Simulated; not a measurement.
## EuZn2As2: which magnetic order is lowest

Aim: find out whether EuZn2As2 carries moments, and which collinear order costs least.

Calculated with an electronic-structure code; LDA with U = 6 eV on Eu f; plane-wave spin-polarised DFT, collinear, default PAW files, self-consistent single point.

The experiments to compare with:

“Canted antiferromagnetic order in EuZn2As2 single crystals” (2022, pmc:9427830) reports for EuZn2As2, trigonal, by VSM magnetization (single crystal from Sn flux, 2 K): moment (saturation moment per Eu) 7 μB [field-saturated moment, given as a rounded value matching the Eu2+ expectation].

Report form: the programs' logs are mostly left out.

### 1. Set-up

Symmetry: P-3m1, No. 164, trigonal system. The conventional cell has a = 4.207 Å, b = 4.207 Å, c = 7.088 Å, α = 90.00°, β = 90.00°, γ = 120.00°. Nearest to Eu lie 6 As at 3.08 Å. Nearest to Zn lie 4 As at 2.53 to 2.59 Å. Nearest to As lie 4 Zn at 2.53 to 2.59 Å and 3 Eu at 3.08 Å. Farther neighbours are not listed.

Structure file:

```cif
data_structure
_symmetry_space_group_name_H-M 'P-3m1'
_symmetry_Int_Tables_number 164
_cell_length_a 4.2070
_cell_length_b 4.2070
_cell_length_c 7.0876
_cell_angle_alpha 90.000
_cell_angle_beta 90.000
_cell_angle_gamma 120.000
_cell_volume 108.64
loop_
_atom_site_label
_atom_site_type_symbol
_atom_site_symmetry_multiplicity
_atom_site_Wyckoff_symbol
_atom_site_fract_x
_atom_site_fract_y
_atom_site_fract_z
_atom_site_occupancy
Eu1 Eu 1 a 0.00000 0.00000 0.00000 1
Zn1 Zn 2 d 0.66667 0.33333 0.36751 1
As1 As 2 d 0.66667 0.33333 0.73305 1
```

### 2. Order 1, typed as ferro +

The first start has every moment pointing the same way.

Input file input.yaml:

```yaml
crystal:
  lattice:
    - [4.2070070711, 0.0, 0.0]
    - [-2.1035035355, 3.6433749974, 0.0]
    - [0.0, 0.0, 7.0875974526]
  atoms:
    - { symbol: Eu, position: [0.0, 0.0, 0.0], spin: 7.0 }
    - { symbol: Zn, position: [0.66666667, 0.33333333, 0.36750673] }
    - { symbol: Zn, position: [0.33333333, 0.66666667, 0.63249327] }
    - { symbol: As, position: [0.66666667, 0.33333333, 0.73305313] }
    - { symbol: As, position: [0.33333333, 0.66666667, 0.26694687] }
magnetization:
  spin_polarized: true
kpoints:
  mp_grid: { grid: [10, 10, 6] }
hamiltonian:
  xc: lda
  hubbard: { sites: [{ species: Eu, l: f, u_eff: 6.0 }] }
scf:
  occupations: { method: fermi_dirac, width: 0.15 }
  lower_state_search: "off"
checkpoint:
  write: ground.run
  compress: false
  write_wavefunctions: false
  write_every: 100000
```

The run is started by

```bash
dft run input.yaml --threads 4 --pin off --max-ram 8192MiB --backend cpu --events-out ev --progress --plain --runs-dir out
```

Elapsed: 27 s, on 4 threads of Arm Neoverse V2, shared host; peak memory 0.94 GiB; 99 s of CPU time.

Site moment by atom:

```csv
atom,site moment (μB)
Eu1,6.88
Zn2,-0.01
Zn3,-0.01
As4,-0.02
As5,-0.02
```

The run ends ferromagnetic, with moments up to 6.88 μB.

### 3. Order 2, typed as antiferro q=(0,1/2,0) +−

Wavevectors q are in fractions of the reciprocal vectors of the first cell as typed.

Now an order with opposed moments, at the same cutoff and smearing.

This order needs a doubled cell of 10 atoms.

input.yaml, the sections that differ from step 2:

```yaml
crystal:
  lattice:
    - [4.2070070711, 0.0, 0.0]
    - [-4.207007071, 7.2867499948, 0.0]
    - [0.0, 0.0, 7.0875974526]
  atoms:
    - { symbol: Eu, position: [0.0, 0.0, 0.0], spin: 7.0 }
    - { symbol: Eu, position: [0.0, 0.5, 0.0], spin: -7.0 }
    - { symbol: Zn, position: [0.66666667, 0.166666665, 0.36750673] }
    - { symbol: Zn, position: [0.66666667, 0.666666665, 0.36750673] }
    - { symbol: Zn, position: [0.33333333, 0.333333335, 0.63249327] }
    - { symbol: Zn, position: [0.33333333, 0.833333335, 0.63249327] }
    - { symbol: As, position: [0.66666667, 0.166666665, 0.73305313] }
    - { symbol: As, position: [0.66666667, 0.666666665, 0.73305313] }
    - { symbol: As, position: [0.33333333, 0.333333335, 0.26694687] }
    - { symbol: As, position: [0.33333333, 0.833333335, 0.26694687] }
kpoints:
  mp_grid: { grid: [10, 5, 6] }
# magnetization, hamiltonian, scf, checkpoint: as in step 2
```

It took 75 s on 4 threads; peak memory 3 GiB; 5 min of CPU time.

Site moment by atom:

```csv
atom,site moment (μB)
Eu1,6.88
Eu2,-6.88
Zn3,0.00
Zn4,0.00
Zn5,0.00
Zn6,0.00
As7,0.00
As8,0.00
As9,0.00
As10,0.00
```

The run ends antiferromagnetic, with moments up to 6.88 μB, 0.759 meV an atom above the first run in free energy.

### 4. Energies of the orders

Lowest of the starts tried; no proof of the ground state. Ranking, by row:

```csv
typed order,final state,order kept,energy over the lowest (meV an atom),energy (meV a magnetic atom),largest moment (μB),net moment (μB a cell),atoms
ferro +,ferromagnetic,yes,0,0,6.879,6.995,5
"antiferro q=(0,1/2,0) +-",antiferromagnetic,yes,0.759,3.795,6.879,0,10
```

### 5. Results

```yaml
lowest_state_found: ferromagnetic (typed ferro +)
largest_site_moment_in_that_state: 6.88 μB
net_moment_a_cell_in_that_state: 7 μB
next_state: antiferromagnetic, 3.80 meV a magnetic atom higher
```

What this shows: Of the runs that finished, the ferromagnetic state from the start «ferro +» lies lowest, with moments up to 6.88 μB, 3.8 meV a magnetic atom below the next, an antiferromagnetic state. The moments on Eu change by no more than 1 % between the orders, so they keep their size.

**Limits.** Only free energies at a smearing of 0.15 eV are compared; with states at the Fermi level the differences shift at zero width. Only 2 distinct end states were reached, which is no proof of the ground state: further patterns and wavevectors are not in the ranking. Computed site moments are spin alone, and a bulk measurement is set against the net moment of the parallel state; measured ones hold the orbital part as well. The cell is a computed entry of a database, at its computed volume; whether it is the phase that this substance takes at low temperature was not checked, so the results belong to this structure alone. The program's own search for lower states was off in the run that this rests on. The 4f shell is half filled, so it carries no orbital moment to first order.

Comparison with the measured values:

| quantity | measured | LDA with U = 6 eV on Eu f |
| --- | --- | --- |
| moment (net of the parallel state, a Eu) (μB) | 7 | 7.00 (-0.1 %) |

Measured values from pmc:9427830 (2022).

Verdict: The moment is off by -0.1 %. No cell relaxation is part of this session.

[Logs and program files are shortened in this print: banners, set-up blocks, solver, clock and traceback lines can be left out without a mark of their own.]

[Logs are printed without paths, hosts, clocks, repeated set-up lines and the standing remarks that a program may print on its own settings, such as how far it seeks lower states.]

[Hosts, paths, dates, database ids (printed as entryN), source tags and the programs' standing remarks are cut or masked in the printed files.]

[Where a cell is said to come from a database of computed structures, the database is the Materials Project.]
